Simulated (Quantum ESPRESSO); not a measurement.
## Li2O (Fm-3m): the LO frequency by hand

How high does the longitudinal optical mode of Li2O (Fm-3m) lie, given the transverse one, the Born charge and ε∞?

Main program and level: Quantum ESPRESSO 7.5; DFT LDA, scalar-relativistic, plane waves, PseudoDojo norm-conserving pseudopotentials.

### Step 1. The relaxed structure

It takes space group Fm-3m (No. 225, cubic). Conventional cell: a = 4.491 Å, b = 4.491 Å, c = 4.491 Å, α = 90.00°, β = 90.00°, γ = 90.00°. Nearest to Li lie 4 O at 1.94 Å. Nearest to O lie 8 Li at 1.94 Å. Farther neighbours and most contacts between anions are not listed.

Coordinates:

```cif
data_structure
_symmetry_space_group_name_H-M 'Fm-3m'
_symmetry_Int_Tables_number 225
_cell_length_a 4.4911
_cell_length_b 4.4911
_cell_length_c 4.4911
_cell_angle_alpha 90.000
_cell_angle_beta 90.000
_cell_angle_gamma 90.000
_cell_volume 90.58
loop_
_atom_site_label
_atom_site_type_symbol
_atom_site_symmetry_multiplicity
_atom_site_Wyckoff_symbol
_atom_site_fract_x
_atom_site_fract_y
_atom_site_fract_z
_atom_site_occupancy
Li1 Li 8 c 0.75000 0.25000 0.75000 1
O1 O 4 a 0.00000 0.00000 0.00000 1
```

This is the cell after its relaxation at this level of theory, not the database cell from which that began.

### Step 2. What the response run gave

A linear-response run on the relaxed cell, with the response to an electric field; only its zone-centre results are used. Cutoff 92 Ry, k mesh 8×8×8.

Log:

```text
[banners, grids, parts of the stress and lines that vanish by symmetry left out]
Program PHONON v.7.5
     Reading xml data from directory:

[...]
Exchange-correlation= PW
                           (   1   4   0   0   0   0   0)
[...]
kinetic-energy cut-off    =      92.0000  Ry
     charge density cut-off    =     368.0000  Ry
     convergence threshold     =      1.0E-18
[...]
Exchange-correlation= PW
                           (   1   4   0   0   0   0   0)
[...]
q = (   0.0000000   0.0000000   0.0000000 )
     49 Sym.Ops. (with q -> -q+G )
     G cutoff =  671.4091  (  18149 G-vectors)     FFT grid: ( 40, 40, 40)
     number of k points=    29
[...]
Mode symmetry, O_h (m-3m)  point group:
[...]
Dielectric constant
[...]
End of electric fields calculation
          Dielectric constant in cartesian axis
          (       2.896851356       0.000000000       0.000000000 )
          (       0.000000000       2.896851356      -0.000000000 )
          (       0.000000000      -0.000000000       2.896851356 )
          Effective charges (d Force / dE) in cartesian axis without acoustic sum rule applied (asr)
           atom    1  Li    Mean Z*:        0.88901
      Ex  (        0.88901        0.00000        0.00000 )
      Ey  (        0.00000        0.88901       -0.00000 )
      Ez  (        0.00000        0.00000        0.88901 )
           atom    2  Li    Mean Z*:        0.88901
      Ex  (        0.88901        0.00000        0.00000 )
      Ey  (        0.00000        0.88901       -0.00000 )
      Ez  (        0.00000       -0.00000        0.88901 )
           atom    3  O     Mean Z*:       -1.77760
      Ex  (       -1.77760       -0.00000       -0.00000 )
      Ey  (       -0.00000       -1.77760        0.00000 )
      Ez  (       -0.00000        0.00000       -1.77760 )
          Effective charges Sum: Mean:        0.00041
[...]
Effective charges (d Force / dE) in cartesian axis with asr applied:
           atom    1  Li    Mean Z*:        0.88887
[...]
atom    2  Li    Mean Z*:        0.88887
[...]
atom    3  O     Mean Z*:       -1.77774
[...]
Representation #   1 modes #   1   2   3
[...]
End of self-consistent calculation
     Convergence has been achieved
     Representation #   2 modes #   4   5   6
[...]
End of self-consistent calculation
     Convergence has been achieved
     Representation #   3 modes #   7   8   9
[...]
End of self-consistent calculation
     Convergence has been achieved
[...]
Dielectric constant in cartesian axis
          (       2.896851356       0.000000000       0.000000000 )
          (       0.000000000       2.896851356      -0.000000000 )
          (       0.000000000      -0.000000000       2.896851356 )
          Effective charges (d Force / dE) in cartesian axis without acoustic sum rule applied (asr)
           atom    1  Li    Mean Z*:        0.88901
      Ex  (        0.88901        0.00000        0.00000 )
      Ey  (        0.00000        0.88901       -0.00000 )
      Ez  (        0.00000        0.00000        0.88901 )
           atom    2  Li    Mean Z*:        0.88901
      Ex  (        0.88901        0.00000        0.00000 )
      Ey  (        0.00000        0.88901       -0.00000 )
      Ez  (        0.00000       -0.00000        0.88901 )
           atom    3  O     Mean Z*:       -1.77760
      Ex  (       -1.77760       -0.00000       -0.00000 )
      Ey  (       -0.00000       -1.77760        0.00000 )
      Ez  (       -0.00000        0.00000       -1.77760 )
          Effective charges Sum: Mean:        0.00041
[...]
Effective charges (d Force / dE) in cartesian axis with asr applied:
           atom    1  Li    Mean Z*:        0.88887
[...]
atom    2  Li    Mean Z*:        0.88887
[...]
atom    3  O     Mean Z*:       -1.77774
[...]
q = (    0.000000000   0.000000000   0.000000000 )
[...]
freq (    1) =      -0.026256 [THz] =      -0.875813 [cm-1]
     freq (    2) =      -0.026256 [THz] =      -0.875813 [cm-1]
     freq (    3) =      -0.026256 [THz] =      -0.875813 [cm-1]
     freq (    4) =      14.421766 [THz] =     481.058335 [cm-1]
     freq (    5) =      14.421766 [THz] =     481.058335 [cm-1]
     freq (    6) =      14.421766 [THz] =     481.058335 [cm-1]
     freq (    7) =      16.873052 [THz] =     562.824439 [cm-1]
     freq (    8) =      16.873052 [THz] =     562.824439 [cm-1]
     freq (    9) =      16.873052 [THz] =     562.824439 [cm-1]
[...]
Mode symmetry, O_h (m-3m)  point group:
     freq (   1-   3) =         -0.9  [cm-1]   --> T_1u G_15  G_4- I
     freq (   4-   6) =        481.1  [cm-1]   --> T_1u G_15  G_4- I
     freq (   7-   9) =        562.8  [cm-1]   --> T_2g G_25' G_5+ R

   JOB DONE.
```

```csv
quantity,value
cell volume Ω (Å³),22.646
mass of Li (u),6.940
mass of O (u),15.999
"Born charge of Li, raw (e)",0.889
"Born charge of O, raw (e)",-1.778
ε∞,2.897
ω(TO) after the sum rule (cm⁻¹),481.1
```

### Step 3. The calculation

The charges must sum to zero over the cell; taking off their mean, 0.000 e, leaves Z* = -1.778 e on O. In the polar mode O moves against the two Li, so the reduced mass is μ = 16.00 × 13.88 / 29.88 = 7.432 u.

A longitudinal wave builds up a field that adds to the restoring force: ω(LO)² = ω(TO)² + 4π Z*² / (μ Ω ε∞), in Hartree atomic units. With μ = 13548 electron masses and Ω = 152.82 bohr³ the second term is 6.6213e-06 Ha², or 318943 cm⁻² (1 Ha = 219474.6 cm⁻¹).

So ω(LO) = √(231419 + 318943) = 741.9 cm⁻¹, and by the Lyddane-Sachs-Teller relation ε₀ = ε∞ (ω(LO)/ω(TO))² = 6.89.

### Step 4. Check against the program

The analysis program adds the same non-analytic term to the full matrix, here for q along (1 0 0).

Log:

```text
[banners, grids, parts of the stress and lines that vanish by symmetry left out]
[banner, memory and clock lines left out]
Program DYNMAT v.7.5

     Reading Dynamical Matrix from file g.dyn
     ...Force constants read
     ...epsilon and Z* read

     Polarizability (A^3 units)
     multiply by 0.612639 for Clausius-Mossotti correction
         3.418342    0.000000    0.000000
         0.000000    3.418342   -0.000000
         0.000000   -0.000000    3.418342

     IR activities are in (D/A)^2/amu units

# mode   [cm-1]    [THz]      IR
    1     -0.00   -0.0000    0.0000
    2     -0.00   -0.0000    0.0000
[...]
8    562.81   16.8726    0.0000
    9    741.87   22.2406    9.8104

[end of the log left out, with the tail of the file of modes that dynmat.x writes under the same name]
```

ε₀ comes from the program's run without a direction of q.

```csv
quantity,by hand,program
ω(LO) (cm⁻¹),741.9,741.9
ε₀,6.89,6.89
```

### Step 5. Results

```yaml
to_mode: 481.1 cm⁻¹
lo_mode: 741.9 cm⁻¹
static_dielectric_constant: 6.889
```

**Reading.** The LO mode of Li2O (Fm-3m) lies at 742 cm⁻¹, 261 cm⁻¹ above the TO mode; the formula meets the program within 0.1 cm⁻¹, as it must for a cubic crystal with one polar mode. ω(LO)² − ω(TO)² goes with Z*²/ε∞: an error of 5 % in ε∞ would move the LO mode by 10.3 cm⁻¹, and semilocal functionals tend to overestimate ε∞. These are harmonic values at zero temperature, at the volume of this functional, for the structure held cubic; stability elsewhere in the zone is no part of this calculation.

Wall times in the study that this comes from, which may hold more runs than are used here (LDA, Li2O, 3 atoms, k-mesh 8×8×8, cutoff 92 Ry), on shared hosts:

| program | run | hardware | runs | wall time |
| --- | --- | --- | --- | --- |
| Quantum ESPRESSO's pw.x | SCF | 4 MPI ranks of Arm Neoverse V1 | 1 | 3.9 s |
| Quantum ESPRESSO's ph.x | phonons by linear response | 4 MPI ranks of Arm Neoverse V1 | 1 | 62 s |
| Quantum ESPRESSO's dynmat.x | zone-centre modes, IR and Raman | 1 thread of Arm Neoverse V1 | 2 | 0.44 to 0.46 s each |

Each time is that of one step. Some steps read the files of earlier runs, which need not all be listed here.

[Host names and launcher messages were left out of these logs when they were recorded.]

[Logs are printed without paths, hosts, clocks, repeated set-up lines and the standing remarks that a program may print on its own settings, such as how far it seeks lower states.]

[Hosts, paths, dates, database ids (printed as entryN), source tags and the programs' standing remarks are cut or masked in the printed files.]
